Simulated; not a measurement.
**Si_i (8-fold void) (+3) in a 72-atom cell of SiO2 (P3_221)**

Wanted: the geometry of Si_i (8-fold void) at charge +3 in SiO2 (P3_221), and the states that it brings. We take a cell of 72 host atoms with 1 Si put in.

Program: an electronic-structure code. Level of theory: plane-wave PAW DFT, PBEsol, HSE06 and PBE0; relaxation and single points of a defect supercell at fixed charge in a uniform background. Results are calculated unless marked as measured.

**1. The structure**

The cell holds 73 atoms: 25 Si and 48 O. Its edges and angles: a = 9.896 Å, b = 9.896 Å, c = 10.882 Å, α = 90.0°, β = 90.0°, γ = 120.0°. It derives from SiO2 (space group P3_221). Nearest the centre at fractional (1.000, 0.174, 0.417): Si73 at 0.00 Å, O53 at 2.28 Å, O4 at 2.28 Å, O59 at 2.28 Å, O7 at 2.28 Å, O15 at 2.39 Å, O45 at 2.39 Å, Si11 at 2.48 Å. The cell carries charge +3.

Structure file:

```xyz
73
Lattice="9.8965 0.0000 0.0000 -4.9482 8.5706 0.0000 0.0000 0.0000 10.8825" Properties=species:S:1:pos:R:3 pbc="T T T"
Si   -1.1635    2.0152    1.8137
Si    1.3106    2.2701    0.0000
Si    2.3270    0.0000    3.6275
O    -1.0939    3.1405    2.9817
O     0.7926    3.6624    4.7954
O     0.3013    1.7677    1.1679
O     1.3802    1.1448    4.2733
O     2.7754    2.5176    0.6458
O     3.2668    0.6229    2.4595
Si   -1.1635    2.0152    7.2550
Si    1.3106    2.2701    5.4412
Si    2.3270    0.0000    9.0687
O    -1.0939    3.1405    8.4229
O     0.7926    3.6624   10.2367
O     0.3013    1.7677    6.6092
O     1.3802    1.1448    9.7145
O     2.7754    2.5176    6.0870
O     3.2668    0.6229    7.9008
Si   -3.6376    6.3005    1.8137
Si   -1.1635    6.5554    0.0000
Si   -0.1471    4.2853    3.6275
O    -3.5680    7.4258    2.9817
O    -1.6815    7.9477    4.7954
O    -2.1728    6.0530    1.1679
O    -1.0939    5.4301    4.2733
O     0.3013    6.8029    0.6458
O     0.7926    4.9082    2.4595
Si   -3.6376    6.3005    7.2550
Si   -1.1635    6.5554    5.4412
Si   -0.1471    4.2853    9.0687
O    -3.5680    7.4258    8.4229
O    -1.6815    7.9477   10.2367
O    -2.1728    6.0530    6.6092
O    -1.0939    5.4301    9.7145
O     0.3013    6.8029    6.0870
O     0.7926    4.9082    7.9008
Si    3.7848    2.0152    1.8137
Si    6.2589    2.2701    0.0000
Si    7.2752    0.0000    3.6275
O     3.8543    3.1405    2.9817
O     5.7409    3.6624    4.7954
O     5.2495    1.7677    1.1679
O     6.3284    1.1448    4.2733
O     7.7236    2.5176    0.6458
O     8.2150    0.6229    2.4595
Si    3.7848    2.0152    7.2550
Si    6.2589    2.2701    5.4412
Si    7.2752    0.0000    9.0687
O     3.8543    3.1405    8.4229
O     5.7409    3.6624   10.2367
O     5.2495    1.7677    6.6092
O     6.3284    1.1448    9.7145
O     7.7236    2.5176    6.0870
O     8.2150    0.6229    7.9008
Si    1.3106    6.3005    1.8137
Si    3.7848    6.5554    0.0000
Si    4.8011    4.2853    3.6275
O     1.3802    7.4258    2.9817
O     3.2668    7.9477    4.7954
O     2.7754    6.0530    1.1679
O     3.8543    5.4301    4.2733
O     5.2495    6.8029    0.6458
O     5.7409    4.9082    2.4595
Si    1.3106    6.3005    7.2550
Si    3.7848    6.5554    5.4412
Si    4.8011    4.2853    9.0687
O     1.3802    7.4258    8.4229
O     3.2668    7.9477   10.2367
O     2.7754    6.0530    6.6092
O     3.8543    5.4301    9.7145
O     5.2495    6.8029    6.0870
O     5.7409    4.9082    7.9008
Si    9.0367    1.4892    4.5344
```

Screening for the image-charge correction: ε∞ = (2.49, 2.49, 2.52), ε0 = (4.63, 4.63, 4.85), from a response run on this crystal (DFPT, PBEsol) at that run's own cell.

The cell's shortest repeat is 9.9 Å.

The run is spin-polarised, with the moment locked to 1 μB.

**2. Relaxation, PBEsol**

Random displacements of about 0.05 Å break the site symmetry at the start, so that the relaxation can reach a distorted minimum if there is one. Forces are taken at one point at (¼, ¼, ¼). The cell holds 3 electrons fewer than the neutral one, with a uniform background that keeps it neutral on the whole. The electron count is odd, so at least one spin is unpaired; this run locks the moment at 1 μB.

qp3_M1.relax/input.yaml

```yaml
crystal:
  lattice:
    - [4.94823701, 0.0, 0.0]
    - [-2.4741185, 4.28529895, 0.0]
    - [0.0, 0.0, 5.44124108]
  atoms:
    - { symbol: Si, position: [0.0, 0.470263, 0.333333] }
    - { symbol: Si, position: [0.529737, 0.529737, 0.0] }
    - { symbol: Si, position: [0.470263, 0.0, 0.666667] }
    - { symbol: O, position: [0.145358, 0.732865, 0.547981] }
    - { symbol: O, position: [0.587508, 0.854642, 0.881314] }
    - { symbol: O, position: [0.267135, 0.412492, 0.214648] }
    - { symbol: O, position: [0.412492, 0.267135, 0.785352] }
    - { symbol: O, position: [0.854642, 0.587508, 0.118686] }
    - { symbol: O, position: [0.732865, 0.145358, 0.452019] }
  supercell: [2, 2, 2]
  defects:
    - { interstitial: { symbol: Si, position: [1.0, 0.173757, 0.416667] } }
total_charge: 3
basis:
  ecutwfc: 420
  xc_grid: 2
hamiltonian:
  xc: pbesol
  pseudopotentials: { kind: paw, paw: { folder: soft_1 }, xc_functional: pbe }
kpoints:
  mp_grid: { grid: [1, 1, 1], shift: [0.25, 0.25, 0.25] }
magnetization:
  spin_polarized: true
  initial_magnetization: 1
  spin_locking: { lock_magnetization: hard }
scf:
  occupations: { method: fixed }
  max_iter: 100
output:
  forces: true
  charged_corrections:
    epsilon: [2.49, 2.49, 2.52]
    static_epsilon: [4.63, 4.63, 4.85]
    defect_position: [1.0, 0.17373, 0.416667]
relax:
  f_tol: 0.02
  max_steps: 60
  random_displacement: { amplitude: 0.05, seed: 2110 }
checkpoint:
  write: "../qp3_M1.relax.run"
  compress: false
  write_wavefunctions: true
  write_every: 100000
```

On the command line:

```bash
$ dft run input.yaml --threads 8 --pin off --max-ram 18841MiB --backend cpu --events-out ev --progress --plain --runs-dir out
```

Numbers of over 12 decimals in the logs are rounded to 6 here.

Log:

```text
[... repeated set-up lines and file paths are left out, and long positions are rounded to six places ...]
Engine: dft, aarch64-unknown-linux-gnu
Pseudopotentials: kind: paw
Pseudopotential: Si, paw, valence charge 4, recommended cutoff 420 eV (normal), soft_1/Si.paw
Pseudopotential: O, paw, valence charge 6, recommended cutoff 420 eV (normal), soft_1/O.paw
Functional definition: PBEsol
  exchange = pbesol_x
  correlation = pbesol_c
Crystal: 73 atoms, lattice volume = 923.038 Å³
Basis set: ecut = 420 eV, 18049 PW (Γ), exchange–correlation on 144×144×150 points (8 copies of the dense FFT grid, shifted against one another)
Bands: 266, of which v1, the nominal top of the filled ones, is band 193 counted from 1 (192 counted from 0)
Symmetry: 1 space group operations
k-points: 1
Non-local potential: Si, projectors of the file, l = 0: 2, l = 1: 2, l = 2: 1
Non-local potential: O, projectors of the file, l = 0: 2, l = 1: 2, l = 2: 1
PAW form: soft (Blöchl's): semilocal exchange-correlation on the pseudo side does not see the compensation charge
PAW frozen core: Si, regenerated for the run's functional, and the local potential with it (the file was generated under x = pbe(κ = 0.804, μ = 0.219515), c = pbe(β = 0.066725))
PAW frozen core: O, regenerated for the run's functional, and the local potential with it (the file was generated under x = pbe(κ = 0.804, μ = 0.219515), c = pbe(β = 0.066725))
PAW one-centre angular grid: Si, 110 points (default); XC on 64 Gauss nodes
PAW one-centre angular grid: O, 110 points (default); XC on 64 Gauss nodes
Initial density: superposition of atomic densities (chi_scale 0.1, normalization cell, long waves kept (reshape's long-wave potential 0.31 eV rms))
Starting moments: Σ|m| = 1 μB on 73 of 73 sites
Initial wavefunctions: pseudopotential atomic-orbital guess
Functional: x = pbesol(κ = 0.804, μ = 0.123457), c = pbesol(β = 0.046)
SCF iter   1: F=—  HF=-42590.784670 eV  |F-HF|=—  |Δ(HF+E_count)|=         —  Δρ=6.85e-2 (↑6.78e-2 ↓6.85e-2)  dr2=1.59e2  dr2_m=1.21e-1  M=1.000 μB ∫|m|=1.040 μB  β_m=0.30  ethr=3.10e-3  ⟨swp⟩=5.0  Hψ=1738  notcnv=0  defer=142
preconditioner: auto → Resta (q_TF=auto, 2.358 Å⁻¹)  ε∞=2.8  [insulator: Δε(μ)=1.272 eV  Ē_g=17.752 eV  n_scr=212 (ndim 8)  ℏωp=24.0 eV  f_vac=0.005  ε∞_Penn≈2.8]
spin=Collinear: Resta preconditioning applied to the charge; magnetization (m = ρ↑ − ρ↓) channel mixes plain (no charge-response kernel on spin).
SCF iter   2: F=—  HF=-42553.701429 eV  |F-HF|=—  |Δ(HF+E_count)|=    3.71e1  Δρ=3.16e-2 (↑3.00e-2 ↓3.16e-2)  dr2=3.26e1  dr2_m=3.10e-1  M=1.000 μB ∫|m|=1.049 μB  β_m=0.40  ethr=3.10e-3  ⟨swp⟩=3.0  Hψ=946  notcnv=0  defer=142
SCF iter   3: F=—  HF=-42547.072855 eV  |F-HF|=—  |Δ(HF+E_count)|=    6.63e0  Δρ=1.97e-2 (↑1.43e-2 ↓1.97e-2)  dr2=7.19e0  dr2_m=2.68e-1  M=1.000 μB ∫|m|=1.129 μB  β_m=0.44  ethr=3.10e-3  ⟨swp⟩=3.0  Hψ=837  notcnv=0  defer=143
SCF iter   4: F=—  HF=-42546.164107 eV  |F-HF|=—  |Δ(HF+E_count)|=   9.09e-1  Δρ=1.17e-2 (↑8.35e-3 ↓1.17e-2)  dr2=2.69e0  dr2_m=1.27e-1  M=1.000 μB ∫|m|=1.107 μB  β_m=0.52  ethr=1.87e-3  ⟨swp⟩=2.0  Hψ=774  notcnv=0  defer=142
SCF iter   5: F=—  HF=-42546.166644 eV  |F-HF|=—  |Δ(HF+E_count)|=   2.54e-3  Δρ=9.53e-3 (↑4.84e-3 ↓9.53e-3)  dr2=1.77e0  dr2_m=9.67e-2  M=1.000 μB ∫|m|=1.115 μB  β_m=0.47  ethr=6.99e-4  ⟨swp⟩=2.5  Hψ=769  notcnv=0  defer=143
SCF iter   6: F=—  HF=-42546.147045 eV  |F-HF|=—  |Δ(HF+E_count)|=   1.96e-2  Δρ=1.13e-2 (↑1.57e-3 ↓1.13e-2)  dr2=2.03e0  dr2_m=2.31e-1  M=1.000 μB ∫|m|=1.157 μB  β_m=0.52  ethr=4.59e-4  ⟨swp⟩=2.0  Hψ=511  notcnv=0  defer=141
SCF iter   7: F=—  HF=-42546.049870 eV  |F-HF|=—  |Δ(HF+E_count)|=   9.72e-2  Δρ=7.12e-3 (↑1.05e-3 ↓7.12e-3)  dr2=8.45e-1  dr2_m=9.58e-2  M=1.000 μB ∫|m|=1.124 μB  β_m=0.43  ethr=4.59e-4  ⟨swp⟩=2.0  Hψ=552  notcnv=0  defer=140
SCF iter   8: F=—  HF=-42546.056158 eV  |F-HF|=—  |Δ(HF+E_count)|=   6.29e-3  Δρ=8.04e-3 (↑7.67e-4 ↓8.04e-3)  dr2=1.03e0  dr2_m=1.33e-1  M=1.000 μB ∫|m|=1.142 μB  β_m=0.34  ethr=2.20e-4  ⟨swp⟩=1.0  Hψ=470  notcnv=0  defer=140
SCF iter   9: F=—  HF=-42546.027474 eV  |F-HF|=—  |Δ(HF+E_count)|=   2.87e-2  Δρ=5.32e-3 (↑7.50e-4 ↓5.32e-3)  dr2=4.35e-1  dr2_m=5.79e-2  M=1.000 μB ∫|m|=1.118 μB  β_m=0.35  ethr=2.20e-4  ⟨swp⟩=1.0  Hψ=393  notcnv=0  defer=139
SCF iter  10: F=—  HF=-42546.030912 eV  |F-HF|=—  |Δ(HF+E_count)|=   3.44e-3  Δρ=3.98e-3 (↑5.29e-4 ↓3.98e-3)  dr2=2.64e-1  dr2_m=3.30e-2  M=1.000 μB ∫|m|=1.120 μB  β_m=0.39  ethr=1.13e-4  ⟨swp⟩=1.0  Hψ=393  notcnv=0  defer=139
SCF iter  11: F=—  HF=-42546.026800 eV  |F-HF|=—  |Δ(HF+E_count)|=   4.11e-3  Δρ=3.68e-3 (↑4.14e-4 ↓3.68e-3)  dr2=2.12e-1  dr2_m=2.89e-2  M=1.000 μB ∫|m|=1.114 μB  β_m=0.41  ethr=6.86e-5  ⟨swp⟩=1.0  Hψ=471  notcnv=0  defer=140
SCF iter  12: F=—  HF=-42546.029030 eV  |F-HF|=—  |Δ(HF+E_count)|=   2.23e-3  Δρ=2.74e-3 (↑3.32e-4 ↓2.74e-3)  dr2=1.23e-1  dr2_m=1.53e-2  M=1.000 μB ∫|m|=1.104 μB  β_m=0.35  ethr=5.52e-5  ⟨swp⟩=1.5  Hψ=394  notcnv=0  defer=140
SCF iter  13: F=—  HF=-42546.027149 eV  |F-HF|=—  |Δ(HF+E_count)|=   1.88e-3  Δρ=2.11e-3 (↑2.25e-4 ↓2.11e-3)  dr2=6.82e-2  dr2_m=9.25e-3  M=1.000 μB ∫|m|=1.105 μB  β_m=0.34  ethr=3.21e-5  ⟨swp⟩=1.0  Hψ=393  notcnv=0  defer=140
SCF iter  14: F=—  HF=-42546.026547 eV  |F-HF|=—  |Δ(HF+E_count)|=   6.02e-4  Δρ=1.47e-3 (↑1.39e-4 ↓1.47e-3)  dr2=3.35e-2  dr2_m=4.52e-3  M=1.000 μB ∫|m|=1.100 μB  β_m=0.34  ethr=1.77e-5  ⟨swp⟩=1.0  Hψ=393  notcnv=0  defer=140
SCF iter  15: F=—  HF=-42546.026527 eV  |F-HF|=—  |Δ(HF+E_count)|=   2.03e-5  Δρ=9.94e-4 (↑9.57e-5 ↓9.94e-4)  dr2=1.55e-2  dr2_m=2.07e-3  M=1.000 μB ∫|m|=1.099 μB  β_m=0.41  ethr=8.71e-6  ⟨swp⟩=1.0  Hψ=393  notcnv=0  defer=139
SCF iter  16: F=—  HF=-42546.026691 eV  |F-HF|=—  |Δ(HF+E_count)|=   1.64e-4  Δρ=6.44e-4 (↑5.22e-5 ↓6.44e-4)  dr2=7.06e-3  dr2_m=8.50e-4  M=1.000 μB ∫|m|=1.100 μB  β_m=0.28  ethr=4.03e-6  ⟨swp⟩=1.0  Hψ=393  notcnv=0  defer=140
SCF iter  17: F=—  HF=-42546.025685 eV  |F-HF|=—  |Δ(HF+E_count)|=   1.01e-3  Δρ=8.63e-4 (↑3.51e-5 ↓8.63e-4)  dr2=1.17e-2  dr2_m=1.57e-3  M=1.000 μB ∫|m|=1.101 μB  β_m=0.26  ethr=1.83e-6  ⟨swp⟩=1.0  Hψ=462  notcnv=0  defer=139
SCF iter  18: F=—  HF=-42546.025677 eV  |F-HF|=—  |Δ(HF+E_count)|=   8.18e-6  Δρ=8.07e-4 (↑3.84e-5 ↓8.07e-4)  dr2=9.92e-3  dr2_m=1.36e-3  M=1.000 μB ∫|m|=1.100 μB  β_m=0.19  ethr=1.83e-6  ⟨swp⟩=1.0  Hψ=393  notcnv=0  defer=139
SCF iter  19: F=—  HF=-42546.025637 eV  |F-HF|=—  |Δ(HF+E_count)|=   3.97e-5  Δρ=5.06e-4 (↑2.98e-5 ↓5.06e-4)  dr2=4.04e-3  dr2_m=5.33e-4  M=1.000 μB ∫|m|=1.100 μB  β_m=0.22  ethr=1.83e-6  ⟨swp⟩=1.0  Hψ=393  notcnv=0  defer=139
[...]
relax step   8: F+E_penalty+E_count = -42551.65139809 eV  Δ(F+E_penalty+E_count) = -5.327e-2 eV  max|allowed force component| = 3.908e-1 eV/Å  Δτ_max = 0.2000 Å  (7 SCF iters, dr2 threshold 2.17e-5 eV, accepted)
relax step   9: F+E_penalty+E_count = -42551.70432758 eV  Δ(F+E_penalty+E_count) = -5.293e-2 eV  max|allowed force component| = 1.446e-1 eV/Å  Δτ_max = 0.1213 Å  (6 SCF iters, dr2 threshold 4.48e-5 eV, accepted)
relax step  10: F+E_penalty+E_count = -42551.71514353 eV  Δ(F+E_penalty+E_count) = -1.082e-2 eV  max|allowed force component| = 1.575e-1 eV/Å  Δτ_max = 0.0631 Å  (7 SCF iters, dr2 threshold 2.86e-6 eV, accepted)
relax step  11: F+E_penalty+E_count = -42551.71794450 eV  Δ(F+E_penalty+E_count) = -2.801e-3 eV  max|allowed force component| = 1.146e-1 eV/Å  Δτ_max = 0.0229 Å  (6 SCF iters, dr2 threshold 3.40e-6 eV, accepted)
relax step  12: F+E_penalty+E_count = -42551.71943111 eV  Δ(F+E_penalty+E_count) = -1.487e-3 eV  max|allowed force component| = 1.486e-1 eV/Å  Δτ_max = 0.1036 Å  (7 SCF iters, dr2 threshold 6.96e-6 eV, accepted)
relax step  13: F+E_penalty+E_count = -42551.72377481 eV  Δ(F+E_penalty+E_count) = -4.344e-3 eV  max|allowed force component| = 1.256e-1 eV/Å  Δτ_max = 0.0260 Å  (5 SCF iters, dr2 threshold 1.17e-5 eV, accepted)
relax step  14: F+E_penalty+E_count = -42551.72504720 eV  Δ(F+E_penalty+E_count) = -1.272e-3 eV  max|allowed force component| = 1.220e-1 eV/Å  Δτ_max = 0.0672 Å  (7 SCF iters, dr2 threshold 1.13e-5 eV, accepted)
relax step  15: F+E_penalty+E_count = -42551.34541636 eV  Δ(F+E_penalty+E_count) = +3.796e-1 eV  max|allowed force component| = 1.938e0 eV/Å  Δτ_max = 0.2000 Å  (7 SCF iters, dr2 threshold 1.07e-5 eV, rejected (line search))
relax step  16: F+E_penalty+E_count = -42551.72835714 eV  Δ(F+E_penalty+E_count) = -3.310e-3 eV  max|allowed force component| = 6.726e-2 eV/Å  Δτ_max = 0.0201 Å  (10 SCF iters, accepted)
relax step  17: F+E_penalty+E_count = -42551.72884936 eV  Δ(F+E_penalty+E_count) = -4.922e-4 eV  max|allowed force component| = 1.728e-2 eV/Å  Δτ_max = 0.0208 Å  (6 SCF iters, dr2 threshold 1.37e-6 eV, accepted)
iter 1 solved again at ethr=9.28e-11 eV; its pass at ethr=3.10e-3 eV (dr2=3.57e-7 eV) is discarded
SCF iter   1: F=—  HF=-42551.728849 eV  |F-HF|=—  |Δ(HF+E_count)|=         —  Δρ=3.50e-6 (↑3.50e-6 ↓3.39e-6)  dr2=3.57e-7  dr2_m=3.32e-9  M=1.000 μB ∫|m|=1.046 μB  β_m=0.30  ethr=9.28e-11  ⟨swp⟩=1.0  Hψ=1212  notcnv=0  defer=139
SCF iter   2: F=—  HF=-42551.728849 eV  |F-HF|=—  |Δ(HF+E_count)|=   1.38e-8  Δρ=1.89e-6 (↑1.89e-6 ↓1.76e-6)  dr2=1.19e-7  dr2_m=1.86e-9  M=1.000 μB ∫|m|=1.046 μB  β_m=0.45  ethr=9.27e-11  ⟨swp⟩=2.5  Hψ=759  notcnv=0  defer=139
SCF iter   3: F=-42551.728850 eV  HF=-42551.728849 eV  |F-HF|=3.65e-8  |Δ(HF+E_count)|=   7.43e-8  Δρ=8.60e-7 (↑8.60e-7 ↓8.03e-7)  dr2=3.29e-8  dr2_m=4.07e-10  M=1.000 μB ∫|m|=1.046 μB  ethr=2.60e-11  ⟨swp⟩=3.5  Hψ=1215  notcnv=0
SCF 18 converged in 3 iterations: F = -42551.728850 eV  dr2 = 3.29e-8
relax step  18: F+E_penalty+E_count = -42551.72884951 eV  Δ(F+E_penalty+E_count) = -1.506e-7 eV  max|allowed force component| = 1.724e-2 eV/Å  Δτ_max = 0.0000 Å  (3 SCF iters, accepted)
NSCF: frozen V_eff on 1 k-points
the band table was solved once a step of the walk had ended and its energy, with any forces and stress, was formed, with the checks that follow a solve (2895 applications of the Hamiltonian). They found nothing against the state; [...]
SCF converged after 3 iterations
Magnetization: 1.0000 μB (193.0000 up, 192.0000 down)
Absolute magnetization: 1.0461 μB (∫|ρ↑−ρ↓|, with the PAW one-centre terms)
Spin contamination: 0.0019 ħ² per cell (⟨S²⟩ above its minimum at these occupations)
Per-site moments (μB) at R_I (Å): [(0.000142118, 0.659255), (-1.1812036944265418e-5, 0.667239), (0.00105215, 0.655548), [... 70 left out ...]
Free energy (F): -42551.728850 eV
Harris-Foulkes:  -42551.728849 eV  (|F-HF|=3.65e-8)
Internal energy: -42551.728850 eV  (E = F + TS)
E sigma→0 (E₀):  -42551.728850 eV
Fermi energy:    4.074704 (↑ 4.074704, ↓ 2.670822) eV
--- Per-component energies (eV) ---
  E_band       = -1684.454395
  E_kinetic    = 9290.026907
  E_local      = -23423.213909  (includes V_loc(G=0)·N_el)
  E_nonlocal   = 3071.505492
  E_hartree    = 8551.366427
  E_xc         = -4788.034476
  E_vxc        = -5545.590446  (∫ρ·V_xc dr)
  E_paw        = -20026.132618  (= ΣΔE_a)
  E_vpaw       = -2179.954289  (= ΣTr[D̂ρ^β])
  E_aug_tail   = 0.039758  (compensation charges beyond the density's cutoff)
  E_ewald      = -15229.769267
  E_core_change = 2.482837  (= ΣΔE_core)
  E_smearing   = -0.000000  (= −TS)
  E_closure    = 0.000000  (closes the sum)
  E_deformation_potential = 35.819669  (in the stress; not in F)
  Σ components = -42551.728850   (vs F -42551.728850, Δ=0.00e0)
--- Forces (eV/Å), atoms counted from 1 ---
  atom   1  Si    -0.00162059    -0.00171542    -0.01365015
  atom   2  Si    -0.00081289     0.00130388     0.00239215
  [... 1 atom left out ...]
  atom   4  O      0.00123702    -0.00454523     0.00605097
  atom   5  O     -0.00065423    -0.00045791     0.00144886
  [... 1 atom left out ...]
  atom   7  O     -0.01342944     0.00417730     0.00514199
  [... 3 atoms left out ...]
  atom  11  Si     0.00498773     0.00006416     0.00220434
  [... 3 atoms left out ...]
  atom  15  O      0.00366547     0.00637378    -0.01210124
  [... 23 atoms left out ...]
  atom  39  Si    -0.00704675    -0.00686681    -0.00139328
  [... 5 atoms left out ...]
  atom  45  O      0.00478016     0.00257445     0.00440923
  [... 7 atoms left out ...]
  atom  53  O      0.01186268    -0.00125459    -0.01085853
  [... 5 atoms left out ...]
  atom  59  O      0.00734683     0.01267301    -0.00648229
  [... 13 atoms left out ...]
  atom  73  Si     0.00512042    -0.01070895     0.01723636
  max |Σ_I F_I| component: 3.93e-5 eV/Å
--- Charged-cell corrections in eV (Makov–Payne, q = +3.000 e, ε = [4.630, 4.630, 4.850]) ---
  F (periodic)     = -42551.728850  (uncorrected; the corrections below are reported, never added to it)
  E_corr1          = +4.019862  (monopole, q²α_M/2ε̄L, of the cell on which ε is isotropic)
  F Makov-Payne    = -42547.708987  (F + E_corr1; no measured alignment; for a localised charge, not one spread in a band: unchecked)
  no potential alignment in this run, which stands beside a crystal: run the host's input off dft write-host-input, and read the two finished runs by dft place-levels (neither reads a slab, a wire or a sheet, whose cell leaves a vacuum)
--- Band table (eV) ---
  k-point 0 ↑: bands = ["-18.5524", "-17.7049", "-17.2144", "-16.6648", [... 258 left out ...] "14.0226", "14.0825", "14.1396", "14.1749"]
  k-point 0 ↓: bands = ["-18.4723", "-17.6140", "-17.1434", "-16.6335", [... 258 left out ...] "14.0479", "14.0965", "14.1575", "14.1894"]
--- Relaxed structure (18 steps of the walk, 17 accepted, 0 SCFs on fresh bases) ---
  F+E_penalty+E_count = -42551.72884951 eV   max|allowed force component| = 1.724e-2 eV/Å
  atoms:
    - { symbol: Si, position: [0.000691, 0.244115, 0.160819] }
    - { symbol: Si, position: [0.262275, 0.268083, -0.005188] }
    [... 1 atom left out ...]
    - { symbol: O, position: [0.073569, 0.358141, 0.282025] }
    - { symbol: O, position: [0.303236, 0.427750, 0.439117] }
    [... 1 atom left out ...]
    - { symbol: O, position: [0.179875, 0.119536, 0.399218] }
    [... 3 atoms left out ...]
    - { symbol: Si, position: [0.282926, 0.273629, 0.500610] }
    [... 3 atoms left out ...]
    - { symbol: O, position: [0.105295, 0.187687, 0.579847] }
    [... 23 atoms left out ...]
    - { symbol: Si, position: [0.722105, -0.003018, 0.319790] }
    [... 5 atoms left out ...]
    - { symbol: O, position: [0.863200, 0.078173, 0.222163] }
    [... 7 atoms left out ...]
    - { symbol: O, position: [0.911518, 0.259190, 0.544141] }
    [... 5 atoms left out ...]
    - { symbol: O, position: [0.828108, 0.947283, 0.433474] }
    [... 13 atoms left out ...]
    - { symbol: Si, position: [0.001370, 0.123246, 0.435454] }
```

It took 3 min on 8 threads of Arm Neoverse V2, shared host; peak memory 2.7 GiB; 23 min of CPU time.

[end of part 1 of 3]

[Logs are printed without paths, hosts, clocks, repeated set-up lines and the standing remarks that a program may print on its own settings, such as how far it seeks lower states.]

[Hosts, paths, dates, database ids (printed as entryN), source tags and the programs' standing remarks are cut or masked in the printed files.]

[A defect's name tells the site on which it was built; relaxed atoms can leave that site.]

[For some hosts the program warned that the k-mesh of the response run may be too coarse for force constants and the static dielectric constant; such warnings are not shown here.]
